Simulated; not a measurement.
# BP (F-43m): Li_B, q = +1, part 2 of 2

One charge state (+1) of a substitutional impurity in BP (F-43m), run in a cell of 54 host atoms with 1 B taken out and 1 Li put in.

Plane-wave PAW DFT, r2SCAN; relaxation and single points of a defect supercell at fixed charge in a uniform background.

So far: Set-up; Geometry, r2SCAN.

## 3. Single point on the relaxed structure

Level of this step: plane-wave PAW DFT, r2SCAN; single point of a charged defect supercell on the structure relaxed with r2SCAN; PAW set soft_1.

This run also reports how far each state near the gap is spread, and the spin density at the nuclei.

Contents of qp1_M3.point/input.yaml:

```yaml
crystal:
  checkpoint: "../qp1_M3.relax.run"
  host: checkpoint
total_charge: 1
basis:
  ecutwfc: 500
  xc_grid: 2
hamiltonian:
  xc: r2scan
  pseudopotentials: { kind: paw, paw: { folder: soft_1 } }
kpoints:
  mp_grid: { grid: [2, 2, 2], shift: [0.5, 0.5, 0.5] }
magnetization:
  spin_polarized: true
  initial_magnetization: 3
  spin_locking: { lock_magnetization: hard }
scf:
  occupations: { method: fixed }
  max_iter: 60
output:
  forces: true
  eigenvalues: true
  charged_corrections:
    epsilon: 9.31
    static_epsilon: 9.42
    defect_position: [0.666667, 0.333333, 0.666667]
  eigenstates: { localisation: true }
  populations: true
  efg: {}
checkpoint:
  read: "../qp1_M3.relax.run"
  write: "../qp1_M3.point.run"
  compress: false
  write_wavefunctions: false
  write_every: 100000
```

On the command line:

```
dft run input.yaml --threads 4 --pin off --max-ram 7536MiB --backend cpu --events-out ev --progress --plain --runs-dir out
```

Numbers of over 12 decimals in the logs are rounded to 6 here.

What it wrote:

```text
[...]
crystal.checkpoint: the structure is that of <dir>, a `relax` run, at its step 6: its result, under r2scan at a charge of 1 e; 54 atoms read, 0 with a starting moment; crystal.structure_sha256 for this input is
[...]
Crystal: 54 atoms, lattice volume = 630.129 Å³
Basis set: ecut = 500 eV, 16049 PW (Γ), exchange–correlation on 144×144×144 points (8 copies of the dense FFT grid, shifted against one another)
Bands: 163, of which v1, the nominal top of the filled ones, is band 108 counted from 1 (107 counted from 0)
Symmetry: 1 space group operations
[...]
k-points: 4 of 8 (time reversal used)
[...]
Stability of the state it starts from, as read at its close in the collinear treatment: not read, because the mixer in use, unlike msr1, does not test its closes by its own steps (another_mixer); its run was given moments
Starting moments: Σ|m| = 3 μB on 54 of 54 sites; this step starts from the density that it was given
[...]
SCF iter   1: F=—  HF=-24804.094156 eV  |F-HF|=—  |Δ(HF+E_count)|=         —  Δρ=6.50e-7 (↑6.02e-7 ↓6.50e-7)  dr2=8.99e-9  dr2_τ=3.63e-11  dr2_m=8.11e-11  M=3.000 μB ∫|m|=3.087 μB  β_m=1.20  ethr=1.32e-11  ⟨swp⟩=4.0  Hψ=3092  notcnv=0
[...]
SCF iter   2: F=-24804.094156 eV  HF=-24804.094156 eV  |F-HF|=2.95e-9  |Δ(HF+E_count)|=   3.00e-9  Δρ=4.90e-7 (↑4.70e-7 ↓4.90e-7)  dr2=5.42e-9  dr2_τ=2.02e-11  dr2_m=8.98e-12  M=3.000 μB ∫|m|=3.087 μB  ethr=4.18e-12  ⟨swp⟩=3.0  Hψ=2227  notcnv=0
SCF 1 converged in 2 iterations: F = -24804.094156 eV  dr2 = 5.42e-9
[...]
this state was not tested for a lower state beside it, because the mixer in use, unlike msr1, does not test its closes by its own steps (another_mixer; see scf.mixing.algorithm and scf.lower_state_search)
SCF converged after 2 iterations
Magnetization: 3.0000 μB (109.0000 up, 106.0000 down)
Absolute magnetization: 3.0890 μB (∫|ρ↑−ρ↓|, with the PAW one-centre terms)
[...]
Per-site moments (μB) at R_I (Å): [(0.00102222, 0.808016), (0.041541, 0.806279), (0.00164289, 0.808101), [... 51 left out ...]
Free energy (F): -24804.094156 eV
[...]
Internal energy: -24804.094156 eV  (E = F + TS)
E sigma→0 (E₀):  -24804.094156 eV
Fermi energy:    9.041654 (↑ 9.241218, ↓ 8.545116) eV
[...]
--- Forces (eV/Å), atoms counted from 1 ---
  atom   1  B      0.00129835    -0.00189810     0.00115352
  atom   2  P     -0.00208516    -0.00179459    -0.00011100
  [... 2 atoms left out ...]
  atom   5  B      0.00403930    -0.00211938    -0.00114423
  [... 3 atoms left out ...]
  atom   9  B      0.00387648    -0.00262751    -0.00191771
  [... 12 atoms left out ...]
  atom  22  P      0.00053652     0.00195018     0.00236549
  [... 1 atom left out ...]
  atom  24  P     -0.00379808    -0.00071706     0.00029447
  [... 3 atoms left out ...]
  atom  28  P     -0.00207987    -0.00188386     0.00067690
  atom  29  B      0.00094381    -0.00224138    -0.00265131
  [... 10 atoms left out ...]
  atom  40  P     -0.00273197     0.00243524     0.00102396
  atom  41  B     -0.00176336     0.00052829    -0.00133808
  [... 3 atoms left out ...]
  atom  45  B     -0.00265400    -0.00275051     0.00135613
  [... 1 atom left out ...]
  atom  47  Li     0.00122259     0.00034671    -0.00069709
  [... 7 atoms left out ...]
  max |Σ_I F_I| component: 1.02e-3 eV/Å
--- PAW observables at the nuclei: V_zz in 10²¹ V/m², potentials from the cell's mean, atoms counted from 1 ---
  [... 8 lines on atoms farther from the defect left out ...]
  atom   5  B  V_zz =    +0.143608   η = 0.4970   by run symmetry: allowed
            electrostatic potential = -325.722813 V   contact ρ = 485.116617 e/Å³   contact ρ_s (e/Å³): all electrons +0.028018, valence +0.052330
  [... 6 lines on atoms farther from the defect left out ...]
  atom   9  B  V_zz =    +0.143315   η = 0.4973   by run symmetry: allowed
[...]
atom  22  P  V_zz =    -0.690427   η = 0.0019   by run symmetry: allowed
[...]
atom  24  P  V_zz =    +0.670389   η = 0.5427   by run symmetry: allowed
[...]
atom  28  P  V_zz =    +0.670213   η = 0.5510   by run symmetry: allowed
[...]
atom  29  B  V_zz =    +0.221048   η = 0.1724   by run symmetry: allowed
[...]
atom  40  P  V_zz =    +0.673773   η = 0.5555   by run symmetry: allowed
[...]
atom  41  B  V_zz =    +0.220830   η = 0.1735   by run symmetry: allowed
[...]
atom  45  B  V_zz =    +0.220834   η = 0.1713   by run symmetry: allowed
[...]
atom  47  Li V_zz =    +0.016066   η = 0.0036   by run symmetry: allowed
[...]
--- Charged-cell corrections in eV (Makov–Payne, q = +1.000 e, ε = 9.310 of the electrons, 9.420 with the ions) ---
[...]
E_corr1          = +0.260537  (monopole, q²α_M/2εL)
  F Makov-Payne    = n/a  (the rows are of the electrons' constant alone; dft place-levels tells what screens the charge)
[...]
--- Band table (eV; the first three rows and the last of 8) ---
[...]
[... further k-points left out ...]
--- Löwdin populations: 54 sites ---
  site symbol       q [e]    m [muB]
     0      B      3.6268     0.0007
     1      P      4.2489     0.0763
  [... 2 atoms left out ...]
     4      B      3.6264     0.0318
  [... 3 atoms left out ...]
     8      B      3.6264     0.0318
  [... 12 atoms left out ...]
    21      P      4.5979     0.4214
  [... 1 atom left out ...]
    23      P      4.5867     0.4499
  [... 3 atoms left out ...]
    27      P      4.5869     0.4497
    28      B      3.6223     0.0384
  [... 10 atoms left out ...]
    39      P      4.5871     0.4494
    40      B      3.6224     0.0385
  [... 3 atoms left out ...]
    44      B      3.6223     0.0385
  [... 1 atom left out ...]
    46     Li      2.3340     0.0384
  [... 7 atoms left out ...]
  spilling = 0.008542 (of n_electrons = 215.000000)
```

Elapsed: 57 s, on 4 threads of Arm Neoverse V1, shared host; peak memory 3 GiB.

From eigenstates.tsv, first k-point; energies on the run's zero. The participation number counts the atoms that a state is spread over, of 54; bands count from 0.

```csv
spin,band,energy (eV),occupation,participation,largest share on,share
down,100,7.624,1.00,44.3,B5,0.03
down,101,7.839,1.00,45.9,P30,0.04
down,102,7.839,1.00,45.9,P46,0.04
down,103,7.923,1.00,41.6,P48,0.04
down,104,8.545,1.00,42.2,P40,0.04
down,105,8.545,1.00,42.2,P24,0.04
down,106,9.355,0.00,10.2,P22,0.26
down,107,9.886,0.00,12.9,P40,0.21
down,108,9.887,0.00,12.9,P24,0.19
down,109,11.115,0.00,51.7,P54,0.03
down,110,11.115,0.00,51.7,P12,0.03
up,103,7.806,1.00,37.8,P22,0.06
up,104,8.338,1.00,35.3,P40,0.09
up,105,8.338,1.00,35.3,P28,0.07
up,106,8.661,1.00,14.8,P22,0.20
up,107,9.241,1.00,24.2,P40,0.13
up,108,9.241,1.00,24.2,P24,0.12
up,109,11.052,0.00,51.9,P54,0.03
up,110,11.052,0.00,51.9,P44,0.03
up,111,11.065,0.00,52.4,P18,0.03
up,112,11.343,0.00,48.6,P30,0.03
up,113,11.343,0.00,48.6,P42,0.03
```

Under r2SCAN at the first k-point of a 2×2×2 shifted mesh, the highest filled state is spin up, spread over 24 of 54 atoms, and the lowest empty one, 0.11 eV above it, is spin down, spread over 10 of 54 atoms.

Löwdin populations of the atoms near the centre, and their excess over far atoms of the same element, which can also hold differences between inequivalent host sites (the log counts sites from 0):

| atom | distance from the centre (Å) | electrons | excess |
| --- | --- | --- | --- |
| Li47 | 0.06 | 2.334 | - |
| P22 | 2.15 | 4.598 | 0.332 |
| P40 | 2.20 | 4.587 | 0.321 |
| P28 | 2.20 | 4.587 | 0.321 |
| P24 | 2.21 | 4.587 | 0.321 |
| B45 | 3.22 | 3.622 | -0.004 |
| B41 | 3.22 | 3.622 | -0.004 |
| B29 | 3.22 | 3.622 | -0.004 |

The largest moments in the atoms' spheres: Li47 0.15, P24 0.14, P28 0.14, P40 0.14, P22 0.14, P20 0.04 μB.

Contact couplings A = (2/3) μ0 ge μB gN μN ρs / (2S h), for each element's most abundant magnetic isotope:

```
atom  isotope  distance from the centre (Å)  contact spin density (e/Å³)  A (MHz)
 P22      31P                          2.15                         1.06     94.7
 P24      31P                          2.21                        0.921     82.4
 P28      31P                          2.20                        0.921     82.4
 P40      31P                          2.20                        0.921     82.4
 P32      31P                          4.94                        0.382     34.2
  P2      31P                          4.94                        0.382     34.2
 P16      31P                          4.94                        0.382     34.2
 P20      31P                          4.94                        0.375     33.5
 P34      31P                          4.94                        0.374     33.5
  P4      31P                          4.94                        0.374     33.5
```

From the caveats of place-levels on the r2SCAN run of this state at a 2×2×2 shifted mesh, each cut to its opening words:

- charge +1 (3 μB): how wide its charge is, is not read beside other atoms or cores, and a band state would take no correction
- charge +1 (3 μB): its alignment with the host at atomic sites is doubtful: the mean over the far sites moves by -0.1220 eV from their farther parts to their nearer, more than [...]
- charge +1 (3 μB): its moments are held at its close (magnetization.spin_locking), by a field of 0.067 eV a Bohr magneton, and its energy and levels are of the state that this [...]
- charge +1 (3 μB): flagged: stability check not made

## 4. What came out

* charge: +1
* total moment: 3.00 μB, locked in the input
* energy over the lowest state of this charge, uncorrected: 0.35 eV
* energy gained in the first finished relaxation of this state as set up: 2.73 eV, from the randomly displaced start
* largest displacement from the ideal sites: 0.24 Å
* neighbours of Li47: P 2.19, P 2.19, P 2.19, P 2.21, B 3.18, B 3.18, B 3.18, B 3.23, B 3.23, B 3.23, B 3.23, B 3.23, B 3.23 Å
* move of Li47 off its site: 0.05 Å
* highest filled state at the first k-point: spin up, spread over 24 of 54 atoms
* lowest empty state at the first k-point: 0.11 eV above it, spin down, spread over 10 of 54 atoms
* largest contact hyperfine coupling: 95 MHz (31P, P22)

At charge +1 the cell relaxes by 2.73 eV from its start (a figure that depends in part on that start) in its first finished relaxation; after the last one (r2SCAN) atoms stand up to 0.24 Å from the ideal sites; at the first k-point the highest filled state is spread over 24 of 54 atoms and the lowest empty one lies 0.11 eV above it. place-levels (r2SCAN) holds charge +1 at 1 μB (lowest) and 3 μB (0.38 eV over the lowest), and puts (+1/0) at -0.01 eV above the valence top, with a gap of 1.41 eV. Another run of this charge, with another spin or start, lies 0.35 eV lower under r2SCAN at a 2×2×2 shifted mesh, so this is not the ground state. The energy fell by 2.729 eV from the randomly displaced start; against the sites as typed, P24 ends farthest off, by 0.24 Å, once the mean shift is taken out. Keep in mind: r2SCAN makes the gap too small and tends to spread out bound carriers.

[Logs are printed without paths, hosts, clocks, repeated set-up lines and the standing remarks that a program may print on its own settings, such as how far it seeks lower states.]

[Hosts, paths, dates, database ids (printed as entryN), source tags and the programs' standing remarks are cut or masked in the printed files.]

[A defect's name tells the site on which it was built; relaxed atoms can leave that site.]

[For some hosts the program warned that the k-mesh of the response run may be too coarse for force constants and the static dielectric constant; such warnings are not shown here.]
